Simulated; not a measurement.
## G0W0 on several functionals: CdPS3 (C2/m)

How much of the starting functional survives in the G0W0 gap of CdPS3 (C2/m)?

Program: an electronic-structure code. Level of theory: G0W0 on several functionals, plane waves, PAW. Results are calculated unless marked as measured.

In doubt: masses and optical values from hybrid runs of this build are listed as unsure (steps 3, 4), which bears on the screening that GW takes from such a start.

## Step 1: Set-up

The structure is monoclinic, space group C2/m (No. 12). Conventional cell: a = 6.112 Å, b = 10.588 Å, c = 6.714 Å, α = 90.00°, β = 107.34°, γ = 90.00°. Cd has 6 S at 2.67 to 2.68 Å nearest. Nearest to P lie 3 S at 2.03 Å and 1 P at 2.23 Å. Nearest to S lie 1 P at 2.03 Å and 2 Cd at 2.67 to 2.68 Å. Nearest to S lie 1 P at 2.03 Å and 2 Cd at 2.67 Å. Farther neighbours and most contacts between anions are not listed.

Structure file:

```cif
data_structure
_symmetry_space_group_name_H-M 'C2/m'
_symmetry_Int_Tables_number 12
_cell_length_a 6.1121
_cell_length_b 10.5882
_cell_length_c 6.7145
_cell_angle_alpha 90.000
_cell_angle_beta 107.338
_cell_angle_gamma 90.000
_cell_volume 414.79
loop_
_atom_site_label
_atom_site_type_symbol
_atom_site_symmetry_multiplicity
_atom_site_Wyckoff_symbol
_atom_site_fract_x
_atom_site_fract_y
_atom_site_fract_z
_atom_site_occupancy
Cd1 Cd 4 g 0.50000 0.16773 0.00000 1
P1 P 4 i 0.05668 0.00000 0.17393 1
S1 S 8 j 0.74443 0.34078 0.26280 1
S2 S 4 i 0.23492 0.00000 0.74086 1
```

The structure was relaxed with LDA. The runs that relaxed it are not among those shown.

## Step 2: G0W0 on LDA

G0W0 replaces the xc potential by the self-energy, built once from these orbitals. Only a window of levels is corrected, while the sums run over the empty bands that the input names. This step takes PAW set soft_1 files.

This step: G0W0 on LDA, plane waves, PAW; PAW set soft_1.

The input, input.yaml:

```yaml
crystal:
  lattice:
    - [3.0560551965, -5.2941096503, -0.0068003025]
    - [3.0560551965, 5.2941096503, -0.0068003025]
    - [-1.9866538658, 0.0, 6.4138179339]
  atoms:
    - { symbol: Cd, position: [0.3322660722, 0.6677339278, 0.0] }
    - { symbol: Cd, position: [0.6677339278, 0.3322660722, 0.0] }
    - { symbol: P, position: [0.0566823479, 0.0566823479, 0.1739263278] }
    - { symbol: P, position: [0.9433176521, 0.9433176521, 0.8260736722] }
    - { symbol: S, position: [0.4036490254, 0.085201799, 0.2628025565] }
    - { symbol: S, position: [0.914798201, 0.5963509746, 0.7371974435] }
    - { symbol: S, position: [0.234917457, 0.234917457, 0.7408559568] }
    - { symbol: S, position: [0.765082543, 0.765082543, 0.2591440432] }
    - { symbol: S, position: [0.5963509746, 0.914798201, 0.7371974435] }
    - { symbol: S, position: [0.085201799, 0.4036490254, 0.2628025565] }
kpoints:
  mp_grid: { grid: [4, 4, 2] }
hamiltonian:
  xc: lda
  pseudopotentials: { kind: paw, paw: { folder: soft_1 }, xc_functional: pbe }
scf:
  occupations: { method: fixed }
gw:
  n_empty_bands: 402
  ecut_chi: 90
  qp_bands: [v3, c3]
  qp_kpoints: band_edges
  screening: { model: contour_deformation }
```

The run is started by

```sh
$ dft run input.yaml --threads 24 --pin off --max-ram 82944MiB --backend cuda --events-out ev --progress --plain --runs-dir out --devices 1 --max-vram 78GiB
```

Numbers of over 12 decimals in the logs are rounded to 6 here.

What it wrote:

```text
GPUs: using 1 of 1 available (devices: 1).
Engine: dft, aarch64-unknown-linux-gnu
Pseudopotentials: kind: paw
Pseudopotential: Cd, paw, valence charge 20, recommended cutoff 420 eV (normal), soft_1/Cd.paw
Pseudopotential: P, paw, valence charge 5, recommended cutoff 420 eV (normal), soft_1/P.paw
Pseudopotential: S, paw, valence charge 6, recommended cutoff 420 eV (normal), soft_1/S.paw
Functional definition: SPW92
  exchange = slater_x
  correlation = pw_c
[...]
Crystal: 10 atoms, lattice volume = 207.396 Å³
Basis set: ecut = 420 eV, 4025 PW (Γ)
Bands: 53, of which v1, the nominal top of the filled ones, is band 43 counted from 1 (42 counted from 0)
Symmetry: 4 space group operations
Space group: C2/m (ITA 12), of the structure as read, at distance tolerance 5.9e-5 Å
k-points: 14 of 32
Non-local potential: Cd, projectors of the file, l = 0: 3, l = 1: 2, l = 2: 2, l = 3: 1
Non-local potential: P, projectors of the file, l = 0: 2, l = 1: 2, l = 2: 1
Non-local potential: S, projectors of the file, l = 0: 2, l = 1: 2, l = 2: 1
PAW form: soft (Blöchl's): semilocal exchange-correlation on the pseudo side does not see the compensation charge
PAW frozen core: Cd, regenerated for the run's functional, and the local potential with it (the file was generated under x = pbe(κ = 0.804, μ = 0.219515), c = pbe(β = 0.066725))
PAW frozen core: P, regenerated for the run's functional, and the local potential with it (the file was generated under x = pbe(κ = 0.804, μ = 0.219515), c = pbe(β = 0.066725))
PAW frozen core: S, regenerated for the run's functional, and the local potential with it (the file was generated under x = pbe(κ = 0.804, μ = 0.219515), c = pbe(β = 0.066725))
PAW one-centre angular grid: Cd, 590 points (default); XC on 64 Gauss nodes
PAW one-centre angular grid: P, 110 points (default); XC on 64 Gauss nodes
PAW one-centre angular grid: S, 110 points (default); XC on 64 Gauss nodes
Initial density: superposition of atomic densities (chi_scale 0.1, normalization cell, long waves kept (reshape's long-wave potential 0.20 eV rms))
Initial wavefunctions: pseudopotential atomic-orbital guess
[...]
Functional: x = slater, c = lda
SCF iter   1: F=—  HF=-22911.362419 eV  |F-HF|=—  |Δ(HF+E_count)|=         —  Δρ=4.82e-2  dr2=7.33e0  ethr=3.10e-3  ⟨swp⟩=6.1  Hψ=3324  notcnv=0  defer=106
preconditioner: auto → Resta (q_TF=auto, 2.356 Å⁻¹)  ε∞=4.7  [insulator: Δε(μ)=1.701 eV  Ē_g=11.155 eV  n_scr=42 (ndim 8)  ℏωp=21.6 eV  f_vac=0.014  ε∞_Penn≈4.7]
SCF iter   2: F=—  HF=-22909.427517 eV  |F-HF|=—  |Δ(HF+E_count)|=    1.93e0  Δρ=2.05e-2  dr2=1.05e0  ethr=3.10e-3  ⟨swp⟩=3.0  Hψ=1734  notcnv=0  defer=98
SCF iter   3: F=—  HF=-22909.126684 eV  |F-HF|=—  |Δ(HF+E_count)|=   3.01e-1  Δρ=6.59e-3  dr2=9.59e-2  ethr=1.22e-3  ⟨swp⟩=3.0  Hψ=945  notcnv=0  defer=112
SCF iter   4: F=—  HF=-22909.104666 eV  |F-HF|=—  |Δ(HF+E_count)|=   2.20e-2  Δρ=1.53e-3  dr2=4.99e-3  ethr=1.11e-4  ⟨swp⟩=3.0  Hψ=1331  notcnv=0  defer=104
SCF iter   5: F=—  HF=-22909.104703 eV  |F-HF|=—  |Δ(HF+E_count)|=   3.64e-5  Δρ=4.16e-4  dr2=5.67e-4  ethr=5.81e-6  ⟨swp⟩=2.9  Hψ=1514  notcnv=0  defer=112
SCF iter   6: F=—  HF=-22909.104718 eV  |F-HF|=—  |Δ(HF+E_count)|=   1.50e-5  Δρ=1.41e-4  dr2=6.40e-5  ethr=6.59e-7  ⟨swp⟩=2.6  Hψ=1259  notcnv=0  defer=109
SCF iter   7: F=—  HF=-22909.104732 eV  |F-HF|=—  |Δ(HF+E_count)|=   1.47e-5  Δρ=3.23e-5  dr2=3.32e-6  ethr=7.44e-8  ⟨swp⟩=2.0  Hψ=990  notcnv=0  defer=102
SCF iter   8: F=—  HF=-22909.104734 eV  |F-HF|=—  |Δ(HF+E_count)|=   1.67e-6  Δρ=9.21e-6  dr2=2.19e-7  ethr=3.86e-9  ⟨swp⟩=2.3  Hψ=1204  notcnv=0  defer=102
SCF iter   9: F=-22909.104734 eV  HF=-22909.104734 eV  |F-HF|=4.22e-9  |Δ(HF+E_count)|=   1.25e-7  Δρ=2.10e-6  dr2=1.42e-8  ethr=1.16e-10  ⟨swp⟩=15.4  Hψ=3566  notcnv=0
SCF 1 converged in 9 iterations: F = -22909.104734 eV  dr2 = 1.42e-8
  greatest PAW one-centre occupation: 1.001 electrons in one spin orbital (limit 2), on the Cd atom at site 1 (counted from 0), in its partial waves of l = 0
[...]
NSCF: frozen V_eff on 14 k-points
[...]
SCF converged after 9 iterations
[...]
4    44      9.4354    -9.3441    -4.1270   -14.2982  0.7899    10.2706    10.2625  root
     4    45      9.5566    -9.7695    -4.1796   -14.8092  0.7714    10.4276    10.4167  root
     4    46      9.9252    -9.0966    -4.1316   -13.9753  0.7749    10.6804    10.6723  root
     5    41      5.6646   -18.4603     2.3294   -15.7119  0.7515     5.2426     5.2456  root
     5    42      6.4354   -19.3989     2.0801   -16.9582  0.7594     6.0731     6.0747  root
     5    43      6.5003   -19.4422     2.2238   -16.8208  0.7573     6.1007     6.1028  root
     5    44      9.1266    -9.2188    -3.9108   -13.9023  0.7941     9.9057     9.8994  root
     5    45      9.4579    -8.1297    -4.0066   -12.8361  0.7852    10.1639    10.1578  root
     5    46      9.8611    -9.6938    -4.2829   -14.8087  0.7674    10.7042    10.6930  root
     6    41      5.6746   -18.4607     2.2002   -15.8723  0.7520     5.2841     5.2865  root
     6    42      5.9091   -19.0706     2.2440   -16.4320  0.7556     5.5123     5.5146  root
     6    43      6.3605   -19.1174     2.2591   -16.4441  0.7560     5.9438     5.9463  root
     6    44      9.2031    -8.9755    -4.1271   -13.9191  0.7788    10.0285    10.0195  root
     6    45      9.4888    -9.3861    -4.1483   -14.3275  0.7801    10.2905    10.2820  root
     6    46      9.7055    -9.5222    -4.1961   -14.5679  0.7840    10.5646    10.5552  root
     7    41      6.1032   -18.5402     2.0180   -16.1565  0.7588     5.7356     5.7374  root
     7    42      6.2298   -19.5083     2.2041   -16.9240  0.7570     5.8477     5.8497  root
     7    43      6.4877   -19.3139     2.2091   -16.7081  0.7575     6.0888     6.0910  root
     7    44      9.2617    -9.0040    -3.9856   -13.7672  0.7908    10.0462    10.0393  root
     7    45      9.3936    -9.2181    -4.1931   -14.2224  0.7799    10.2137    10.2048  root
     7    46      9.6049    -9.3339    -4.1962   -14.3594  0.7732    10.4442    10.4342  root
     8    41      5.8472   -18.6816     2.1990   -16.0875  0.7550     5.4497     5.4521  root
     8    42      6.1703   -19.0940     2.1704   -16.5394  0.7562     5.7840     5.7861  root
     8    43      6.4568   -19.3404     2.2296   -16.7076  0.7570     6.0513     6.0536  root
[...]
12    45      9.5447    -8.7085    -3.9334   -13.3380  0.7830    10.2470    10.2408  root
    12    46      9.8260    -9.4390    -4.2407   -14.4953  0.7709    10.6521    10.6416  root
    13    41      5.7761   -18.4961     2.3083   -15.7711  0.7521     5.3566     5.3594  root
    13    42      6.1044   -18.6614     1.9905   -16.3097  0.7600     5.7415     5.7432  root
    13    43      6.2995   -19.2913     2.3209   -16.5480  0.7550     5.8744     5.8770  root
    13    44      9.5446    -9.6185    -4.1640   -14.6344  0.7885    10.4052    10.3964  root
    13    45      9.6633    -9.7596    -4.2347   -14.8490  0.7691    10.5294    10.5181  root
    13    46     10.0227    -9.8442    -4.3335   -15.0249  0.7640    10.8824    10.8699  root
```

Run time: 7.7 s. Hardware: 1 × NVIDIA GB200 (shared by 2 runs) with 24 threads of Arm Neoverse V2, shared host; peak memory 2 GiB.

This step gave:

| Quantity | Value |
| --- | --- |
| bands summed | 445 |
| RPA ε∞ on this mesh (eigenvalues) | 4.994, 7.297, 7.304 |
| plane waves in the screening matrix | 409 |
| q-points in the mesh | 32 |
| G0W0 gap on the mesh | 2.975 eV |
| k of the valence top | -0.5, -0.5, 0 |
| k of the conduction bottom | 0, 0, 0 |
| starting gap on the mesh | 1.777 eV |
| Z at the valence top | 0.7582 |
| Z at the conduction bottom | 0.7906 |
| least direct G0W0 gap on the computed points | 3.446 eV |

The gap on the mesh goes from 1.78 eV to 2.98 eV, a correction of +1.20 eV. Between the two edge states, bare exchange in place of the xc potential would open the gap by 7.35 eV, and correlation takes back 6.15 eV.

## Step 3: G0W0 on HSE06

One-shot GW remembers its start. Another functional's orbitals and levels show by how much.

This step: G0W0 on HSE06, plane waves, PAW; PAW set soft_1.

input.yaml, as its differences from that of step 2:

```diff
@@ -19,4 +19,4 @@
 hamiltonian:
-  xc: lda
-  pseudopotentials: { kind: paw, paw: { folder: soft_1 }, xc_functional: pbe }
+  xc: hse06
+  pseudopotentials: { kind: paw, paw: { folder: soft_1 } }
 scf:
```

What it wrote:

```text
GPUs: using 1 of 1 available (devices: 1).
[...]
davidson cushion auto → on  (no smearing: the cushion is to keep the highest requested band from converging to the state above it; pin scf.eigensolver.cushion to override)
[...]
Crystal: 10 atoms, lattice volume = 207.396 Å³
Basis set: ecut = 420 eV, 4025 PW (Γ)
Bands: 53, of which v1, the nominal top of the filled ones, is band 43 counted from 1 (42 counted from 0)
[... 1 set-up line as in the run before ...]
[...]
k-points: 14 of 32
[...]
SCF iter   1: F=—  HF=-23438.421842 eV  |F-HF|=—  |Δ(HF+E_count)|=         —  Δρ=5.12e-2  dr2=7.20e0  ethr=1.00e-1  ⟨swp⟩=5.8  Hψ=2337  notcnv=0
[...]
SCF iter   2: F=—  HF=-23437.265990 eV  |F-HF|=—  |Δ(HF+E_count)|=    1.16e0  Δρ=2.65e-2  dr2=2.84e0  ethr=8.37e-3  ⟨swp⟩=4.6  Hψ=2219  notcnv=0  defer=1
[...]
SCF iter   6: F=-23436.545731 eV  HF=-23436.545956 eV  |F-HF|=2.25e-4  |Δ(HF+E_count)|=   3.46e-4  Δρ=3.32e-4  dr2=3.39e-4  ethr=2.92e-6  ⟨swp⟩=4.0  Hψ=1984  notcnv=0
SCF 1 stopped early in 6 iterations: F = -23436.545731 eV  dr2 = 3.39e-4
[...]
Exchange kernel: α = 0.2500, screened, ω = 0.2079 Å⁻¹, Wigner–Seitz truncation, v(0) = 1033.7497 eV·Å³, q-mesh 4×4×2, nearest image of the exchange supercell L = 13.43 Å, pair-density grid 25×25×30, without the augmentation charges, whose exchange is taken in its separable form by FFT convolution over the k-point mesh (sized by the pseudopotential files, 36×36×45 at the most), smooth part of the exact exchange by density-matrix convolution in up to 4.25 GiB of GPU memory as planned if the GPU has room (build and FFT work areas not counted)
Frozen-core exchange: fock
[...]
hybrid outer 1: dexx = +3.350e-2 eV, tail = 7.95e-5 eV
[...]
SCF 3 converged in 3 iterations: F = -23448.496891 eV  dr2 = 6.85e-8
hybrid outer 2: dexx = +6.411e-7 eV, tail = 1.95e-7 eV, Δε = 4.10e-3 eV (about 2.62e-4 eV left of the loop's levels)
[...]
4    44     10.3170    -8.7314    -3.9373   -13.0244  0.8196    10.6737    10.6727  root
     4    45     10.4011    -9.3859    -3.8846   -13.7077  0.8052    10.8401    10.8384  root
     4    46     10.6402    -8.6217    -3.8838   -12.8761  0.8070    11.0120    11.0107  root
     5    41      5.1951   -18.5862     2.2028   -16.2161  0.7865     5.0275     5.0278  root
     5    42      6.0132   -19.4481     2.0448   -17.2719  0.7920     5.8816     5.8818  root
     5    43      6.0566   -19.3414     2.0360   -17.1707  0.7922     5.9218     5.9220  root
     5    44      9.9996    -8.5986    -3.7790   -12.6917  0.8234    10.3144    10.3137  root
     5    45     10.1962    -7.7864    -3.7656   -11.8629  0.8156    10.5080    10.5072  root
[...]
13    43      5.8345   -19.3003     2.1832   -16.9635  0.7893     5.6807     5.6810  root
    13    44     10.4466    -9.0254    -3.9872   -13.3870  0.8188    10.8222    10.8211  root
    13    45     10.5082    -9.2527    -3.9451   -13.6290  0.8035    10.9412    10.9394  root
    13    46     10.8205    -9.4320    -4.0100   -13.9007  0.7993    11.2813    11.2791  root
```

Elapsed: 33 s, on 1 × NVIDIA GB200 (shared by 2 runs) with 24 threads; peak memory 2.4 GiB.

Numbers from this step:

```yaml
bands_summed: 445
rpa_eps_infinity_on_this_mesh_eigenvalues: 3.955, 5.318, 5.323
plane_waves_in_the_screening_matrix: 409
q_points_in_the_mesh: 32
g0w0_gap_on_the_mesh: 3.586 eV
k_of_the_valence_top: -0.5, -0.5, 0
k_of_the_conduction_bottom: 0, 0, 0
starting_gap_on_the_mesh: 3.130 eV
z_at_the_valence_top: 0.7918
z_at_the_conduction_bottom: 0.8193
least_direct_g0w0_gap_on_the_computed_points: 4.066 eV
```

Against the run with 4×4×2 mesh, 402 empty bands, screening to 90 eV, PAW set soft_1 files on LDA, the gap moves by +0.61 eV, while the start moved by +1.35 eV.

## Step 4: G0W0 on PBE0

This step: G0W0 on PBE0, plane waves, PAW; PAW set soft_1.

input.yaml, as its differences from that of step 3:

```diff
@@ -19,3 +19,3 @@
 hamiltonian:
-  xc: hse06
+  xc: pbe0
   pseudopotentials: { kind: paw, paw: { folder: soft_1 } }
```

What it wrote:

```text
GPUs: using 1 of 1 available (devices: 1).
[...]
Crystal: 10 atoms, lattice volume = 207.396 Å³
Basis set: ecut = 420 eV, 4025 PW (Γ)
Bands: 53, of which v1, the nominal top of the filled ones, is band 43 counted from 1 (42 counted from 0)
[... 1 set-up line as in the run before ...]
[...]
k-points: 14 of 32
[...]
5    43      5.6863   -19.3364     1.9289   -17.5449  0.8054     5.8237     5.8238  root
     5    44     10.3408    -8.5676    -3.6968   -12.3269  0.8341    10.4032    10.4032  root
     5    45     10.5413    -7.7574    -3.6716   -11.4934  0.8269    10.6058    10.6057  root
[...]
13    43      5.4553   -19.3137     2.0841   -17.3497  0.8026     5.5754     5.5755  root
    13    44     10.7952    -9.0006    -3.8965   -13.0204  0.8297    10.9186    10.9185  root
    13    45     10.8684    -9.2152    -3.8376   -13.2355  0.8158    11.0513    11.0510  root
    13    46     11.1894    -9.4141    -3.8975   -13.5194  0.8119    11.3976    11.3972  root
```

Elapsed: 31 s, on 1 × NVIDIA GB200 (shared by 2 runs) with 24 threads; peak memory 2.3 GiB.

Numbers from this step:

| Item | Value |
| --- | --- |
| bands summed | 445 |
| RPA ε∞ on this mesh (eigenvalues) | 3.706, 4.884, 4.891 |
| plane waves in the screening matrix | 409 |
| G0W0 gap on the mesh | 3.779 eV |
| k of the valence top | -0.5, -0.5, 0 |
| k of the conduction bottom | 0, 0, 0 |
| starting gap on the mesh | 3.825 eV |
| least direct G0W0 gap on the computed points | 4.260 eV |

Against the run with 4×4×2 mesh, 402 empty bands, screening to 90 eV, PAW set soft_1 files on HSE06, the gap moves by +0.19 eV, while the start moved by +0.70 eV.

## Step 5: The starts together

All on the 4×4×2 mesh with 402 empty bands and screening to 90 eV. Times are wall times on 1 × NVIDIA GB200 (shared by 2 runs) with 24 threads of Arm Neoverse V2, shared host, good to a factor of about two.

| start | starting gap (eV) | shift (eV) | G0W0 gap (eV) | RPA ε∞ (harmonic mean) | Z (valence, conduction) | time |
| --- | --- | --- | --- | --- | --- | --- |
| LDA | 1.78 | +1.20 | 2.98 | 6.33 | 0.76, 0.79 | 7.7 s |
| HSE06 | 3.13 | +0.46 | 3.59 | 4.77 | 0.79, 0.82 | 33 s |
| PBE0 | 3.83 | −0.05 | 3.78 | 4.42 | 0.80, 0.83 | 31 s |

How the two edges are built up, in eV (the quasiparticle level is the starting level plus Σx plus Σc less Vxc):

| run | edge | start | Σx | Σc | Vxc | Z | QP |
| --- | --- | --- | --- | --- | --- | --- | --- |
| LDA | valence top | 6.66 | -19.62 | 2.18 | -17.05 | 0.76 | 6.28 |
| LDA | conduction bottom | 8.44 | -10.22 | -3.97 | -15.00 | 0.79 | 9.25 |
| HSE06 | valence top | 6.21 | -19.61 | 2.07 | -17.41 | 0.79 | 6.09 |
| HSE06 | conduction bottom | 9.34 | -9.66 | -3.86 | -13.86 | 0.82 | 9.67 |
| PBE0 | valence top | 5.84 | -19.62 | 1.98 | -17.78 | 0.80 | 5.99 |
| PBE0 | conduction bottom | 9.67 | -9.65 | -3.78 | -13.52 | 0.83 | 9.77 |

For a hybrid start, Vxc holds its share of exact exchange.

## Step 6: Outcome

| Quantity | Value |
| --- | --- |
| G0W0@LDA | 2.98 eV (start 1.78 eV) |
| G0W0@HSE06 | 3.59 eV (start 3.13 eV) |
| G0W0@PBE0 | 3.78 eV (start 3.83 eV) |
| known limits | not at the basis limit; no spin-orbit coupling; coarse k mesh |

What this shows: The starting gaps span 2.05 eV and the G0W0 gaps 0.80 eV. Between LDA and PBE0, 0.80 eV of the 2.05 eV survives, 39 %. PBE0 screens less than LDA (ε∞ 4.42 against 6.33). Of the 0.80 eV by which its G0W0 gap is higher, the correlation part gives +0.39 eV, and exchange with the one-particle terms, which follow the orbitals, +0.41 eV. The smallest correction, −0.05 eV, is on PBE0, the start nearest to reproducing itself. Bands and cutoff are finite, so the gap is not at the basis limit. The miss can reach some tenths of an eV and take either sign; the mesh is an error of its own. The 4×4×2 mesh is coarse for this cell (its supercell is 13 Å along the shortest edge). The RPA ε∞ on it, from the LDA start, is 4.99 and 7.30; such meshes misread the long-range screening, most where the gap is narrow. The program warns that the mesh is coarse for exact exchange, which bears on the hybrid start's gap. The many-body steps are scalar-relativistic: spin-orbit coupling is not in them.

[Paths, hosts, dates, memory and timing lines, banners, echoed tables and standing remarks are left out of the program output.]

[Logs are printed without paths, hosts, clocks, repeated set-up lines and the standing remarks that a program may print on its own settings, such as how far it seeks lower states.]

[Runs of the session that timed out or met a known fault of the program may be left out.]

[Cells called generated may have been cut or substituted from an entry of the Crystallography Open Database or the Materials Project.]

[Hosts, paths, dates, database ids (printed as entryN), source tags and the programs' standing remarks are cut or masked in the printed files.]
